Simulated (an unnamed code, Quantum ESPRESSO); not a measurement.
# MnHg (P4/mmm): electron–phonon coupling with Quantum ESPRESSO, part 3 of 4

Each step names its level of theory.

So far, highest frequency, solved or plainly interpolated (cm⁻¹): step 4 (second program, linear response: Fermi–Dirac smearing of …) 177. The relaxed cell has a = 3.311, c = 3.341 Å (conventional setting).

## 5. Resistivity: Fermi–Dirac smearing of 0.1 eV

A first run on coarse meshes.

This step: DFT PBE, scalar-relativistic, plane waves, PAW (unnamed code).

input.yaml reads:

```yaml
crystal:
  lattice:
    - [3.3105588879, 0.0, 0.0]
    - [0.0, 3.3105588879, 0.0]
    - [0.0, 0.0, 3.3406362491]
  atoms:
    - { symbol: Mn, position: [0.5, 0.5, 0.5], spin: 4.27 }
    - { symbol: Hg, position: [0.0, 0.0, 0.0] }
kpoints:
  mp_grid: { grid: [6, 6, 6] }
hamiltonian:
  xc: pbe
scf:
  occupations: { method: fermi_dirac, width: 0.1 }
output:
  eigenvalues: true
  populations: true
magnetization:
  spin_polarized: true
phonons:
  method: dfpt
  qmesh: [2, 2, 2]
  temperatures: { t_max: 1000, t_step: 50 }
  qpath:
    path:
      - [[0.0, 0.0, 0.0], [0.0, 0.5, 0.0], [0.5, 0.5, 0.0], [0.0, 0.0, 0.0], [0.0, 0.0, 0.5], [0.0, 0.5, 0.5], [0.5, 0.5, 0.5], [0.0, 0.0, 0.5]]
      - [[0.0, 0.5, 0.0], [0.0, 0.5, 0.5]]
      - [[0.5, 0.5, 0.0], [0.5, 0.5, 0.5]]
    npoints: 10
  electrical_resistivity:
    mesh: [8, 8, 8]
    temperatures: [20.0, 50.0, 77.0, 100.0, 150.0, 200.0, 300.0, 400.0, 600.0, 800.0]
  electron_occupations: "off"
```

The run is started by

```console
$ dft run input.yaml --threads 4 --pin off --max-ram 8192MiB --backend cpu --events-out ev --progress --plain --runs-dir out
```

Numbers of over 12 decimals in the logs are rounded to 6 here.

The log of the run:

```text
[...]
Crystal: 2 atoms, lattice volume = 36.613 Å³
Basis set: ecut = 420 eV, 739 PW (Γ), exchange–correlation on 48×48×48 points (8 copies of the dense FFT grid, shifted against one another)
Bands: 24, of which v1, the nominal top of the filled ones, is band 18 counted from 1 (17 counted from 0)
Symmetry: 16 space group operations
[...]
k-points: 40 of 216
[...]
Starting moments: Σ|m| = 4.27 μB on 1 of 2 sites
[...]
SCF 1 converged in 10 iterations: F = -17711.615128 eV  dr2 = 2.86e-8
[...]
a single point of the input's cell can leave the moments in the input for a lower state (scf.lower_state_search): this run first made a single point of its cell. This run's own SCFs start from the density of the state that the single point found, with the moments in the input. The single point stayed on the moments in the input.
[...]
Stability of the state it starts from, as read at its close in the collinear treatment: not read negative (Ritz values of 1 − χ₀K, real part plus size of imaginary part, from 0.86 to 1.1, by its mixing steps under the symmetry group of the SCF that read it); its run was given moments
Starting moments: Σ|m| = 4.27 μB on 1 of 2 sites; this step starts from the density that it was given
iter 1 solved again at ethr=5.39e-9 eV; its pass at ethr=3.10e-3 eV (dr2=1.89e-6 eV) is discarded
[...]
SCF iter   7: F=-17711.615128 eV  HF=-17711.615128 eV  |F-HF|=7.28e-12  |Δ(HF+E_count)|=  1.09e-11  Δρ=1.87e-8 (↑1.83e-8 ↓1.87e-8)  dr2=4.17e-13  dr2_m=8.57e-15  M=3.899 μB ∫|m|=4.147 μB  ethr=1.00e-12  ⟨swp⟩=3.1  Hψ=7007  notcnv=0
SCF 2 converged in 7 iterations: F = -17711.615128 eV  dr2 = 4.17e-13
[...]
SCF iter   1: F=—  HF=-17711.615130 eV  |F-HF|=—  |Δ(HF+E_count)|=         —  Δρ=2.37e-7 (↑1.86e-7 ↓2.37e-7)  dr2=5.05e-11  dr2_m=6.97e-13  M=3.899 μB ∫|m|=4.147 μB  β_m=0.30  ethr=1.40e-8  ⟨swp⟩=3.3  Hψ=13087  notcnv=0
eigensolver tolerance schedule: the retry pair's looser diagonalisation over-reported the residual by 97059.88 of it (diagonalisation noise at 0.78 of the residual, at the tolerance the schedule requests for it); recorded, not acted on — ethr = c·dr2/N_el stays at c = 1.0e-1
[...]
spin=Collinear: Kerker preconditioning applied to the charge; magnetization (m = ρ↑ − ρ↓) channel mixes plain (no charge-response kernel on spin).
SCF iter   2: F=—  HF=-17711.615128 eV  |F-HF|=—  |Δ(HF+E_count)|=   2.28e-6  Δρ=1.92e-7 (↑1.92e-7 ↓1.70e-7)  dr2=3.76e-11  dr2_m=1.82e-13  M=3.899 μB ∫|m|=4.147 μB  β_m=0.23  ethr=1.00e-12  ⟨swp⟩=2.9  Hψ=4215  notcnv=0
[...]
SCF iter   4: F=-17711.615128 eV  HF=-17711.615128 eV  |F-HF|=3.64e-12  |Δ(HF+E_count)|=  1.09e-11  Δρ=4.10e-8 (↑3.82e-8 ↓4.10e-8)  dr2=1.84e-12  dr2_m=9.91e-15  M=3.899 μB ∫|m|=4.147 μB  ethr=1.00e-12  ⟨swp⟩=2.5  Hψ=3993  notcnv=0
SCF 3 converged in 4 iterations: F = -17711.615128 eV  dr2 = 1.84e-12
phonons: the bands overlap, so this run is a metal and interpolates without the dipole-dipole term. If the crystal is really an insulator or semiconductor, its LO-TO splitting is missing
NSCF: frozen V_eff on 40 k-points
[...]
DFPT response loops at q = (0, 0, 0) (fractional): preconditioner auto → Kerker (q_TF=auto, 2.708 Å⁻¹) (partly filled bands, converged f_vac=0.000); β = 1.00, the filter's whole step (`scf.mixing.beta` (0.30) is not read by the response loops under this deck's `scf.mixing.preconditioner`; to damp them name `kerker` or `kerker_dos`, under which they read `scf.mixing.beta`, and type it under 1.00, their step now; both keys bind the ground state too); Broyden in place of MSR1
[...]
SCF iter   7: F=-17711.615128 eV  HF=-17711.615128 eV  |F-HF|=0.00e0  |Δ(HF+E_count)|=  1.09e-11  Δρ=1.87e-8 (↑1.81e-8 ↓1.87e-8)  dr2=4.16e-13  dr2_m=8.10e-15  M=3.899 μB ∫|m|=4.147 μB  ethr=1.00e-12  ⟨swp⟩=1.6  Hψ=4365  notcnv=0
SCF 4 converged in 7 iterations: F = -17711.615128 eV  dr2 = 4.16e-13
[...]
SCF converged after 7 iterations
Magnetization: 3.8985 μB (19.4493 up, 15.5507 down)
Absolute magnetization: 4.1504 μB (∫|ρ↑−ρ↓|, with the PAW one-centre terms)
[...]
Per-site moments (μB) at R_I (Å): [(3.870383, 1.186241), (-0.023620, 1.186241)]
Free energy (F): -17711.615128 eV
[...]
Internal energy: -17711.562369 eV  (E = F + TS)
E sigma→0 (E₀):  -17711.588749 eV
Entropy (-TS):   -0.052759 eV (-26.379 meV/atom)
Fermi energy:    16.173613 eV
[...]
--- Band table (eV; the first three rows and the last of 80) ---
  k-point 0 ↑: bands = [... 14 lower, 13.2333, 13.2486, 14.0898, 14.0898, 14.0936, 20.7840, 21.0359, 21.0359, ... 2 higher]
  k-point 1 ↑: bands = [... 14 lower, 13.1476, 13.2770, 13.8880, 13.8880, 14.0423, 18.2852, 21.8237, 21.8237, ... 2 higher]
  k-point 2 ↑: bands = [... 14 lower, 12.9502, 12.9676, 13.5502, 13.5502, 13.9375, 15.3332, 23.8385, 23.8385, ... 2 higher]
  k-point 39 ↓: bands = [... 14 lower, 14.5971, 14.5971, 16.4594, 18.0491, 18.0663, 21.6551, 21.6551, 21.6891, ... 2 higher]
--- Phonons (Γ-DFPT): 4 representative perturbations + reference (Σ response iterations 16) ---
  ASR residual: 2.984e-3 → 0.000e0 eV/Å²; symmetrization residual: 3.214e-7 eV/Å²
  ASR residual per site (eV/Å²): 2.98e-3 1.54e-4
  Γ frequencies (cm⁻¹): 0.00 0.00 0.00 138.83 138.83 140.10
--- Phonons (arbitrary-q DFPT): 6 irreducible q on the 2×2×2 mesh ---
  q = [0.0000, 0.0000, 0.0000] (star 1, of the zone-centre solve; hermiticity 2.06e-7, symmetrization 1.85e-12): -0.00 -0.00 0.00 138.83 138.83 140.10
  q = [0.0000, 0.0000, -0.5000] (star 1, 4 solved perturbations in 208 linear systems a pass and spin channel, the states on 64 of 216 k-point pairs; hermiticity 1.24e-13, symmetrization 2.25e-12): 57.41 57.41 88.60 134.60 134.60 154.05
  q = [0.0000, -0.5000, 0.0000] (star 2, 6 solved perturbations on 64 of 216 k-point pairs; hermiticity 5.63e-13, symmetrization 1.27e-13): 56.90 57.37 89.45 134.77 135.29 153.37
[...]
sum rule: each row above includes the acoustic sum rule's correction from the zone centre's row sums; it moved no ω² by more than (3.84 cm⁻¹)²
  mesh force constants: q→R imaginary residual 3.64e-17; ASR residual 2.984e-3 → 0.000e0 eV/Å²; symmetrization residual 1.776e-15 eV/Å²
  interpolated dispersion: 93 rows × 6 modes
  density of states and harmonic sums: on the 20×20×18 q-mesh, interpolated from the force constants of a 2×2×2 supercell (no non-analytic term)
  largest difference from the sums on the solved wave vectors: F 7.98e-2 eV, S 1.12e-4 and C_V 3.23e-5 eV/K
  zero-point energy: 0.037134 eV/cell   skipped modes (ω ≤ 0): 3   left out of the sums: 6.94e-5 of the cell's modes: C_V's classical limit lies that fraction below 3 k_B per atom; for a crystal, a wire or a layer, F and S can be off by more, and a phonons.interpolated_qmesh denser along its periods is the remedy for the sampling
--- Electrical resistivity: potentials and phonons of a 2×2×2 supercell ---
  scattering by harmonic phonons alone, with no dipole-dipole term; scattering by other electrons, impurities, surfaces and spin disorder is left out, and so is spin–orbit coupling
  the resistivity is that of a variational response, whose dependence on the energy is improved iteratively
  at the Fermi level of each mesh (of a tensor a third of its trace):
           mesh   spin    states/(eV spin)  plasma energy (eV)         λ      λ_tr    ħω_log (meV)
          8×8×8     up              0.3304              5.2328    0.3796    0.4269           6.835
          8×8×8   down              1.2238              3.1953    0.4484    0.7113           6.891
          4×4×4     up              0.2656              3.5759    0.3037    0.3538           5.966
          4×4×4   down              1.4766              3.2008    0.6656    1.0373           6.700
  resistivity on the deck's mesh, µΩ·cm:
     T (K)       trace/3  mesh converged            xx            yy            zz    lowest order   relaxation time
     20.00     2.9560e-1              no     2.9627e-1     2.9627e-1     2.9424e-1       3.8698e-1         2.7558e-1
     50.00      1.7235e0              no      1.7299e0      1.7299e0      1.7107e0        1.8896e0          1.5431e0
     77.00      3.1643e0              no      3.1782e0      3.1782e0      3.1363e0        3.3802e0          2.8358e0
    100.00      4.3930e0              no      4.4132e0      4.4132e0      4.3527e0        4.6500e0          3.9399e0
    150.00      7.0035e0              no      7.0354e0      7.0354e0      6.9397e0        7.3621e0          6.2859e0
    200.00      9.5610e0              no      9.6036e0      9.6036e0      9.4758e0        1.0031e1          8.5838e0
    300.00      1.4618e1              no      1.4682e1      1.4682e1      1.4491e1        1.5322e1          1.3125e1
    400.00      1.9649e1              no      1.9733e1      1.9733e1      1.9480e1        2.0596e1          1.7640e1
    600.00      2.9658e1              no      2.9778e1      2.9778e1      2.9419e1        3.1112e1          2.6621e1
    800.00      3.9591e1              no      3.9739e1      3.9739e1      3.9294e1        4.1593e1          3.5535e1
  mean free path at 20 K (of a tensor a third of its trace): 562 nm by what each carries, 338 by the Fermi surface alone
  Hall coefficient in a weak field at 20 K (a third of the trace): 2.920e-12 m³/C (how far it moves between the two finest meshes is not known); by each state's relaxation time: -2.758e-11 m³/C; by a constant relaxation time: -1.906e-11 m³/C
[...]
the resistivity times a path that all electrons share, by the Fermi surface of the deck's mesh alone (a third of the trace): 1.000e-15 Ω·m²
  not converged in the mesh (λ; λ_tr; the resistivity at 20 K by 113.22 %; the resistivity at 50 K by 84.49 %; the resistivity at 77 K by 81.62 %; the resistivity at 100 K by 80.87 %; the resistivity at 150 K by 80.45 %; the resistivity at 200 K by 80.18 %; the resistivity at 300 K by 79.19 %; the resistivity at 400 K by 78.29 %; the resistivity at 600 K by 76.84 %; the resistivity at 800 K by 76.26 %): between neigh [...]
  vibrations of 8 cells: unjudged by the run; compare a larger repeat
  the changes of the potential over all sites missed a rigid shift's by 0.00 % (the site terms' by 0.10 %)
  between the force constants' wavevectors the phonons are obtained by Fourier interpolation alone: phonons.electron_occupations is off
--- Löwdin populations: 2 sites ---
  site symbol       q [e]    m [muB]
     0     Mn     14.8303     4.0228
     1     Hg     19.3598     0.0156
  spilling = 0.023139 (of n_electrons = 35.000000)
```

Elapsed: 2.2 min, on 4 threads of Arm Neoverse V1, shared host; peak memory 0.69 GiB; 8.1 min of CPU time.

In the SCF lines HF is the Harris–Foulkes energy and dr2 the Hartree energy of the density residual, in eV; the loop may stop once dr2 is under the threshold and the program's other checks hold. Hψ counts applications of the Hamiltonian.

Numbers from this step:

| Property | Result |
| --- | --- |
| magnetization | 3.899 μB |
| absolute magnetization | 4.150 μB |
| site moments | 3.870, -0.02362 μB |
| zero point energy | 0.03713 eV/cell |
| share of imaginary modes in the plain interpolation between solved wavevectors | 0 |
| highest frequency, solved or plainly interpolated | 173.0 cm⁻¹ |
| Debye temperature (second moment) | 208 K |
| resistivity at 300 K | 14.62 μΩ cm, mean of the axes |
| resistivity times mean free path | 9.922, 9.922, 10.17 × 10⁻¹⁶ Ω m² (xx, yy, zz) |
| coupling λ by branch | 0.139, 0.127, 0.0675, 0.029, 0.0393, 0.0323 (branches by rank of frequency) |
| coupling constant λ, spin up | 0.3796 |
| coupling constant λ, spin down | 0.4484 |
| log mean phonon energy ħω_log, spin up | 6.835 meV |
| log mean phonon energy ħω_log, spin down | 6.891 meV |
| density of states at the Fermi level, spin up | 0.3304 states/eV a spin and cell |
| density of states at the Fermi level, spin down | 1.224 states/eV a spin and cell |

Solved on the 2×2×2 mesh alone; all other wavevectors are interpolated. The phonon branches at the labelled points (cm⁻¹):

```
    point  branch 1  branch 2  branch 3  branch 4  branch 5  branch 6
        Γ         0         0         0       139       139       140
  halfway        40        40        63       137       138       146
        X        57        57        89       135       135       153
  halfway        42        57        58       135       158       164
        M        23        23        60       134       173       173
  halfway        19        50        74       136       142       159
        Γ         0         0         0       139       139       140
  halfway        40        40        63       137       137       147
        Z        57        57        89       135       135       154
  halfway        42        55        58       134       158       164
        R        17        20        60       133       172       173
  halfway        51        52        74       131       156       157
        A        84        85        85       130       130       130
  halfway        37        50        74       137       154       160
        Z        57        57        89       135       135       154
jump to X        57        57        89       135       135       153
  halfway        41        56        58       134       159       164
        R        17        20        60       133       172       173
jump to M        23        23        60       134       173       173
  halfway        53        53        73       132       156       156
        A        84        85        85       130       130       130
```

The phonon branches as a text plot (rows in cm⁻¹):

```
    169 |         *****              *****               ****
    162 |        *    ***           **           ***    *    *
    155 |    *****       *       ****     *     *** ****
    148 |   *   *      *      ***          *       *   *      *
    141 |****           *******    *        *  *  * * *        *
    133 |   ***************    ******************* **************
    126 |                                    *
    119 |
    112 |
    105 |
     97 |
     90 |     **                 *                   **
     83 |    *                    **        ****    *          **
     76 |   *   *       **      *         ***   **     *      *
     68 |              *                 *     *  **         * *
     61 |       ******         *    *****  *       **   ***** *
     54 |  * *****    **      * ****      *     * * *****
     47 |   *           ***         **          **           *
     40 | *      **            *     *           ***    **
     32 |  *      ** *        *          *                  *
     25 | *        ****   ** *        ***                **
     18 |              ***   *         **                 **
     11 |*                **
      4 |                  **
         Γ    X     M       Γ     Z    R     A      Z|X   R|M   A
```

One curve a spin channel. Table of Eliashberg function α²F by phonon energy:

```
phonon energy (meV)   α²F up  α²F tr up  α²F down  α²F tr down
                  1   2.5e-4     1.0e-4    2.9e-4       1.9e-4
                  2  0.00976    0.00413    0.0116      0.00908
                  3   0.0422     0.0424    0.0492       0.0823
                  4    0.110      0.142     0.109        0.201
                  5    0.123      0.165     0.142        0.276
                  6    0.135      0.170     0.170        0.283
                  7    0.144      0.170     0.175        0.310
                  8    0.144      0.142     0.151        0.205
                  9    0.106     0.0893     0.136        0.188
                 10   0.0220     0.0154    0.0340       0.0516
                 11   8.7e-5     8.7e-5    2.6e-4       4.4e-4
                 12        0          0         0            0
                 13        0          0         0            0
                 14        0          0         0            0
                 15        0          0         0            0
                 16        0          0         0            0
                 17    0.455      0.406     0.357        0.449
                 18   0.0991     0.0857     0.143        0.180
                 19    0.173      0.206     0.287        0.362
                 20    0.137      0.198     0.217        0.364
                 21   0.0259     0.0323    0.0503        0.100
```

Resistivity, by row:

```
T (K)  ρ_xx (μΩ cm)    ρ_yy    ρ_zz  ρ by Ziman's lowest order, mean  ρ by relaxation times, mean  within 2 % of the coarser mesh
   20        0.2963  0.2963  0.2942                            0.387                       0.2756                              no
   50          1.73    1.73   1.711                             1.89                        1.543                              no
   77         3.178   3.178   3.136                             3.38                        2.836                              no
  100         4.413   4.413   4.353                             4.65                         3.94                              no
  150         7.035   7.035    6.94                            7.362                        6.286                              no
  200         9.604   9.604   9.476                            10.03                        8.584                              no
  300         14.68   14.68   14.49                            15.32                        13.13                              no
  400         19.73   19.73   19.48                             20.6                        17.64                              no
  600         29.78   29.78   29.42                            31.11                        26.62                              no
  800         39.74   39.74   39.29                            41.59                        35.54                              no
```

Some points of the scattering mesh along the symmetry lines, up to three branches each (those of largest λ), at most 39 rows; the frequencies are those of the scattering step, which can differ from the solved and plainly interpolated ones; single rows converge slowly. Mode couplings:

```
   q1     q2     q3  branch  ħω (meV)     λ_q  half width (meV)
    0    0.5      0       2      7.11  0.0357           0.00441
    0    0.5      0       3     11.09   0.162            0.0485
    0    0.5      0       6     19.02   0.137             0.121
  0.5    0.5      0       1      2.85   0.558             0.011
  0.5    0.5      0       2      2.85   0.558             0.011
  0.5    0.5      0       5     21.41   0.032            0.0358
    0      0  0.125       1       2.7   0.147           0.00261
    0      0  0.125       2       2.7   0.147           0.00261
    0      0  0.125       3      4.23   0.307            0.0134
    0  0.125    0.5       1      6.57   0.063           0.00664
    0  0.125    0.5       3      9.57   0.124            0.0277
    0  0.125    0.5       6     19.49    0.09            0.0834
0.125    0.5    0.5       1      3.64   0.391            0.0126
0.125    0.5    0.5       2      3.91   0.381            0.0142
0.125    0.5    0.5       6     20.92  0.0361            0.0386
0.375  0.375    0.5       1       7.8  0.0937            0.0139
0.375  0.375    0.5       2      8.05   0.169            0.0267
0.375  0.375    0.5       3     10.25  0.0618            0.0158
    0    0.5  0.125       1      6.53  0.0605            0.0063
    0    0.5  0.125       3      9.68   0.142            0.0325
    0    0.5  0.125       6     19.41  0.0921            0.0848
  0.5    0.5      0       1      2.85   0.558             0.011
  0.5    0.5      0       2      2.85   0.558             0.011
  0.5    0.5      0       5     21.41   0.032            0.0358
  0.5    0.5    0.5       1     10.44   0.131            0.0349
  0.5    0.5    0.5       2     10.59    0.15             0.041
  0.5    0.5    0.5       3     10.59    0.15             0.041
```

[end of part 3 of 4]

[Logs are printed without paths, hosts, clocks, repeated set-up lines and the standing remarks that a program may print on its own settings, such as how far it seeks lower states.]

[Hosts, paths, dates, database ids (printed as entryN), source tags and the programs' standing remarks are cut or masked in the printed files.]

[This study's Quantum ESPRESSO runs used version 7.5.]
